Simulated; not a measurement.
# Charge state +2 of S_Cd in CdS (F-43m), part 2 of 2

Wanted: the geometry of S_Cd at charge +2 in CdS (F-43m), and the states that it brings. We take a cell of 54 host atoms with 1 Cd taken out and 1 S put in.

Plane-wave PAW DFT, r2SCAN; relaxation and single points of a defect supercell at fixed charge in a uniform background.

So far. Step 2 (Relaxing the atoms, r2SCAN): Among the atoms that came to bonding distance: S22–S47 2.00 Å (from 2.55); S40–S47 2.13 Å (from 2.55).

## Step 3: Single point on the relaxed structure

Level of this step: plane-wave PAW DFT, r2SCAN; single point of a charged defect supercell on the structure relaxed with r2SCAN; PAW set soft_1.

Defect states can disperse in a cell of this size, so the energy is taken again at a 2×2×2 shifted mesh, on the relaxed structure. This run also reports how far each state near the gap is spread.

The sampling is now a 2×2×2 shifted mesh.

File qp2.point/input.yaml:

```yaml
crystal:
  checkpoint: "../qp2.relax.run"
  host: checkpoint
total_charge: 2
basis:
  ecutwfc: 500
  xc_grid: 2
hamiltonian:
  xc: r2scan
  pseudopotentials: { kind: paw, paw: { folder: soft_1 } }
kpoints:
  mp_grid: { grid: [2, 2, 2], shift: [0.5, 0.5, 0.5] }
scf:
  occupations: { method: fermi_dirac, width: 0.01 }
  max_iter: 100
output:
  forces: true
  eigenvalues: true
  charged_corrections:
    epsilon: 6.49
    static_epsilon: 10.34
    defect_position: [0.666667, 0.333333, 0.666667]
  eigenstates: { localisation: true }
  populations: true
  band_densities: [{ bands: [v1, v1] }, { bands: [c1, c1] }]
  write_density: true
  write_potential: true
  volumetric_format: npy
checkpoint:
  read: "../qp2.relax.run"
  write: "../qp2.point.run"
  compress: false
  write_wavefunctions: false
  write_every: 100000
```

Command:

```bash
$ dft run input.yaml --threads 5 --pin off --max-ram 37683MiB --backend cuda --events-out ev --progress --plain --runs-dir out
```

Numbers of over 12 decimals in the logs are rounded to 6 here.

The program printed:

```text
[...]
crystal.checkpoint: the structure is that of <dir>, a `relax` run, at its step 14: its result, under r2scan at a charge of 2 e; 54 atoms read, 0 with a starting moment; crystal.structure_sha256 for this input is
[...]
GPU FFT provider: cuFFT
GPU libraries: cuBLAS 13.8.2, cuFFT 12.4.0, cuSOLVER 12.3.4
Crystal: 54 atoms, lattice volume = 1371.338 Å³
Basis set: ecut = 500 eV, 34717 PW (Γ), exchange–correlation on 192×192×192 points (8 copies of the dense FFT grid, shifted against one another)
Bands: 412, of which v1, the nominal top of the filled ones, is band 343 counted from 1 (342 counted from 0)
Symmetry: 1 space group operations
[...]
k-points: 4 of 8 (time reversal used)
[...]
Stability of the state it starts from, as read at its close in the unpolarized treatment: not read negative (Ritz values of 1 − χ₀K, real part plus size of imaginary part, from 1.0 to 1.4, by its mixing steps under no symmetry)
[...]
GPU buffer pool allocated for 884736 grid points (all kernels)
[...]
SCF iter   8: F=-240390.093317 eV  HF=-240390.093318 eV  |F-HF|=2.33e-8  |Δ(HF+E_count)|=   8.96e-8  Δρ=1.70e-6  dr2=7.90e-8  dr2_τ=4.29e-9  ethr=1.46e-11  ⟨swp⟩=17.8  Hψ=15028  notcnv=0
SCF 1 converged in 8 iterations: F = -240390.093317 eV  dr2 = 7.90e-8
[...]
SCF converged after 8 iterations
Free energy (F): -240390.093317 eV
[...]
Internal energy: -240390.093317 eV  (E = F + TS)
E sigma→0 (E₀):  -240390.093317 eV
Fermi energy:    6.496185 eV
[...]
--- Forces (eV/Å), atoms counted from 1 ---
  atom   1  Cd     0.02829014     0.02050956     0.02067315
  atom   2  S     -0.01872215    -0.02729233    -0.01843912
  [... 8 atoms left out ...]
  atom  11  Cd     0.03899099     0.02117920     0.02007951
  [... 10 atoms left out ...]
  atom  22  S     -0.12742621    -0.10504713    -0.10551063
  [... 1 atom left out ...]
  atom  24  S      0.05876057    -0.03263392     0.01385586
  atom  25  Cd     0.00667359    -0.00155641     0.03311980
  [... 2 atoms left out ...]
  atom  28  S      0.05849471     0.01158977    -0.03665762
  [... 6 atoms left out ...]
  atom  35  Cd     0.00611127     0.03481394     0.00017766
  [... 4 atoms left out ...]
  atom  40  S     -0.03911101     0.02269477     0.01898471
  [... 2 atoms left out ...]
  atom  43  Cd     0.02035162     0.02325006     0.02360968
  [... 3 atoms left out ...]
  atom  47  S      0.03069445     0.04512543     0.04340799
  [... 5 atoms left out ...]
  atom  53  Cd     0.02056823     0.02305919     0.02165969
  [... 1 atom left out ...]
  max |Σ_I F_I| component: 2.09e-3 eV/Å
--- Charged-cell corrections in eV (Makov–Payne, q = +2.000 e, ε = 6.490 of the electrons, 10.340 with the ions) ---
[...]
E_corr1          = +1.153618  (monopole, q²α_M/2εL)
  F Makov-Payne    = n/a  (the rows are of the electrons' constant alone; dft place-levels tells what screens the charge)
[...]
--- Band table (eV) ---
[...]
[... further k-points left out ...]
--- Löwdin populations: 54 sites ---
  site symbol       q [e]
     0     Cd     18.6924
     1      S      7.0783
  [... 8 atoms left out ...]
    10     Cd     18.7083
  [... 10 atoms left out ...]
    21      S      6.4079
  [... 1 atom left out ...]
    23      S      6.8623
    24     Cd     18.6935
  [... 2 atoms left out ...]
    27      S      6.8549
  [... 6 atoms left out ...]
    34     Cd     18.6937
  [... 4 atoms left out ...]
    39      S      6.5410
  [... 2 atoms left out ...]
    42     Cd     18.6984
  [... 3 atoms left out ...]
    46      S      5.4374
  [... 5 atoms left out ...]
    52     Cd     18.6985
  [... 1 atom left out ...]
  spilling = 0.006990 (of n_electrons = 686.000000)
--- Band densities, each state counted as filled ---
  window                                       electrons  max residual (eV)  cut levels
  bands: [v1, v1]                               2.000000             2.2e-9           0
  bands: [c1, c1]                               2.000000             8.6e-5           0
```

Wall time 12 s (1 × NVIDIA H100 80GB HBM3 with 5 threads of AMD EPYC 7R13 (Zen 3), shared host); peak memory 2.9 GiB; 38 s of CPU time.

Under r2SCAN at a 2×2×2 shifted mesh the largest force component on this structure is 0.13 eV/Å, so it isn't at rest in these settings.

From eigenstates.tsv, first k-point; energies on the run's zero. The participation number counts the atoms that a state is spread over, of 54; bands count from 0.

```csv
spin,band,energy (eV),occupation,participation,largest share on,share
both,337,5.694,2.00,31.5,S12,0.07
both,338,5.764,2.00,34.5,S12,0.05
both,339,5.766,2.00,33.0,S14,0.06
both,340,5.856,2.00,13.9,S24,0.17
both,341,6.118,2.00,32.4,S18,0.06
both,342,6.125,2.00,30.9,S30,0.06
both,343,6.921,0.00,6.8,S47,0.27
both,344,8.168,0.00,24.3,S47,0.12
both,345,8.410,0.00,10.5,S40,0.21
both,346,8.844,0.00,9.1,S47,0.23
both,347,9.489,0.00,45.1,Cd11,0.06
```

Under r2SCAN at the first k-point of a 2×2×2 shifted mesh, the highest filled state is spread over 31 of 54 atoms, and the lowest empty one, 0.80 eV above it, is spread over 7 of 54 atoms.

Valence electrons by atom (Löwdin), nearest atoms first, with the excess over far atoms of the same element, which can also hold differences between inequivalent host sites (the log counts sites from 0):

| atom | distance from the centre (Å) | electrons | excess |
| --- | --- | --- | --- |
| S47 | 0.18 | 5.437 | -1.647 |
| S22 | 1.98 | 6.408 | -0.676 |
| S40 | 2.31 | 6.541 | -0.543 |
| S28 | 2.63 | 6.855 | -0.229 |
| S24 | 2.63 | 6.862 | -0.222 |
| Cd11 | 4.10 | 18.708 | 0.014 |
| Cd35 | 4.14 | 18.694 | -0.001 |
| Cd25 | 4.15 | 18.694 | -0.001 |

Smooth density of the highest filled band in the ac plane at fractional y = 0.333, through the centre, with atoms of Cd and S within 0.45 Å of it.

Ten steps, logarithmic in the rise over the least value, from '0' (0.000 Å⁻³) to '9' (0.058 Å⁻³), each cell a mean:
```
33201222112454212322103553123332012
00001233320034202355431232013443210
00000123321000003578875310012343210
00000011110000002578987531001122110
00000000000000001346666421000000000
00000000000000001111234431000000000
10000000011000001110479996300100122
33101110022100001222268999612221133
22102332101000000135534557624543101
00001333210000000024664234325764200
00000223210000000001355421125664100
10000011110000000011112221112332011
10000000000000000001111000001100012
10000000000000000000000000000000011
10000000122210000000001100000000011
42111221124443011221013331000000123
44312333212343113333212443101221013
11102344421011013454321111101232100
00001245542100002455432100001232210
00000124443200000234432100000111100
00000012333210000012222100000000000
00000000011000000000001000000000000
10000000025420112211134420000000111
32100111124653123322135652111110133
```
Columns run along a (12.5 Å), rows up along c (12.5 Å). Atoms in or near the plane, at fractional coordinates: Cd at (0.00, 0.00), Cd at (0.00, 0.32), Cd at (0.99, 0.67), Cd at (0.34, 0.00), Cd at (0.33, 0.33), Cd at (0.29, 0.68), Cd at (0.66, 0.01), Cd at (0.68, 0.31), S at (0.68, 0.66).

Smooth density of the lowest empty band in the ac plane at fractional y = 0.333, through the centre, with atoms of Cd and S within 0.45 Å of it.

Ten steps, logarithmic in the rise over the least value, from '0' (0.00 Å⁻³) to '9' (0.19 Å⁻³), each cell a mean:
```
00000000001122112332101221000000000
00000000000012100011100010000000000
00000000000000000245542100000000000
00000000000000000245654210000000000
00000000000000000013333100000000000
00000000000000000000123210000000000
00000000000000000000256653100000001
10000000000000000000123321100000001
10000000000000000000025788630000000
00000000000000000234424799862022100
00000000000000001246764367763145431
10000000000000000135676413431045653
21000000000000000123455420000024544
21100000000000000012333331000012333
11100000000000000001111211000001112
31100000000000000000112320000000013
22100000000000000000001221000000001
11000000000000000000000011000000000
00000000110000000011000001000000000
00000001111000000001110000000000000
00000000000000000000000000000000000
00000000000000111100000000000000000
00000000002211122221012200000000000
00000000002332123332113321000000000
```
Columns run along a (12.5 Å), rows up along c (12.5 Å). Atoms in or near the plane, at fractional coordinates: Cd at (0.00, 0.00), Cd at (0.00, 0.32), Cd at (0.99, 0.67), Cd at (0.34, 0.00), Cd at (0.33, 0.33), Cd at (0.29, 0.68), Cd at (0.66, 0.01), Cd at (0.68, 0.31), S at (0.68, 0.66).

Electrostatic potential energy in the ac plane at fractional y = 0.333, through the centre, with atoms of Cd and S within 0.45 Å of it. With pseudopotentials it is smooth inside the atoms' cores, unlike the true potential.

Values in eV, 13 rows by 16 columns, each cell a mean:
```
-20  -6   8   6   0 -17 -13   6   7   4 -12 -16   3   7   6  -8
  6   6   8   2   5   8   6   9   6   5   9   7   9   6   1   7
 10  10   9   5   3   9  11  11  11   9  10  11  11  10   6   5
 -9   8   9  -5 -20 -10   8  11  10   2 -13  -2   9  10  -3 -19
-21  -2   8   4 -14 -19   0  10   7   0 -21 -24  -1   7   4 -16
  1   5   6  -2   5   4   6  10   6 -11  -3  -6   2  -2   0   6
 10  10  10   6   7  10  11  11  10   6   6  10  10   8   5   8
  4  10  11   7  -7  -4   8  11  10   3  -2   6  11  10   5  -3
-21   0  10   7 -13 -24  -9   9   9  -1 -21 -17   4  10   4 -19
-16  -7   6   2   4  -8  -7   6   1   3  -6 -16  -3   6   4  -2
  8   8   9   4   5  10   9  10   7   3   9   8   8   8   3   7
  8  11  11   8   1   5  10  11   9   2   1   9  11  10   6   2
-16   5  11   7 -15 -21  -3  10   9  -9 -23 -11   8  10   1 -20
```
Columns run along a (12.5 Å; values clipped at the 3rd and 97th percentile), rows up along c (12.5 Å). Atoms in or near the plane, at fractional coordinates: Cd at (0.00, 0.00), Cd at (0.00, 0.32), Cd at (0.99, 0.67), Cd at (0.34, 0.00), Cd at (0.33, 0.33), Cd at (0.29, 0.68), Cd at (0.66, 0.01), Cd at (0.68, 0.31), S at (0.68, 0.66).

From the caveats of place-levels on the r2SCAN run of this state at a 2×2×2 shifted mesh, each cut to its opening words:

- charge +2: it parts from the run that its charge is read beside by 2 carriers, of which the mean alone is read, by its potential at epsilon 6.49, taken for that of held [...]
- charge +2: its alignment with the host at atomic sites is doubtful: the mean over the far sites moves by -0.1029 eV from their farther parts to their nearer, more than [...]

## Step 4: Summary of results

| Quantity | Value |
| --- | --- |
| charge | +2 |
| total moment | none, the run has no spin polarisation |
| energy gained in the first finished relaxation of this state as set up | 1.49 eV, from the randomly displaced start |
| largest displacement from the ideal sites | 0.58 Å |
| neighbours of S47 | S 2.00, S 2.13, S 2.70, S 2.72, Cd 3.98, Cd 4.14, Cd 4.14 Å |
| move of S47 off its site | 0.18 Å |
| highest filled state at the first k-point | spread over 31 of 54 atoms |
| lowest empty state at the first k-point | 0.80 eV above it, spread over 7 of 54 atoms |

What this shows: At charge +2 the cell relaxes by 1.49 eV from its start (a figure that depends in part on that start) in its first finished relaxation; after the last one (r2SCAN) atoms stand up to 0.58 Å from the ideal sites; at the first k-point the highest filled state is spread over 31 of 54 atoms and the lowest empty one lies 0.80 eV above it. place-levels (r2SCAN) holds charge +2 at 0 μB (lowest) and 2 μB (0.22 eV over the lowest), and puts (+2/+1) at -0.09 eV above the valence top, with a gap of 1.54 eV. The energy fell by 1.491 eV from the randomly displaced start; against the sites as typed, S22 ends farthest off, by 0.58 Å, once the mean shift is taken out. Against a neutral run at the same places, place-levels reads the difference in charge as narrow (1.45 Å where it is widest against the cell, wide from 1.76 Å); the carrier so read can be that of either run. Keep in mind: r2SCAN makes the gap too small and tends to spread out bound carriers; spin–orbit coupling, which can matter with heavy atoms, is left out; force components of up to 0.13 eV/Å remain in a run at the final settings.

[Logs are printed without paths, hosts, clocks, repeated set-up lines and the standing remarks that a program may print on its own settings, such as how far it seeks lower states.]

[Hosts, paths, dates, database ids (printed as entryN), source tags and the programs' standing remarks are cut or masked in the printed files.]

[A defect's name tells the site on which it was built; relaxed atoms can leave that site.]

[For some hosts the program warned that the k-mesh of the response run may be too coarse for force constants and the static dielectric constant; such warnings are not shown here.]
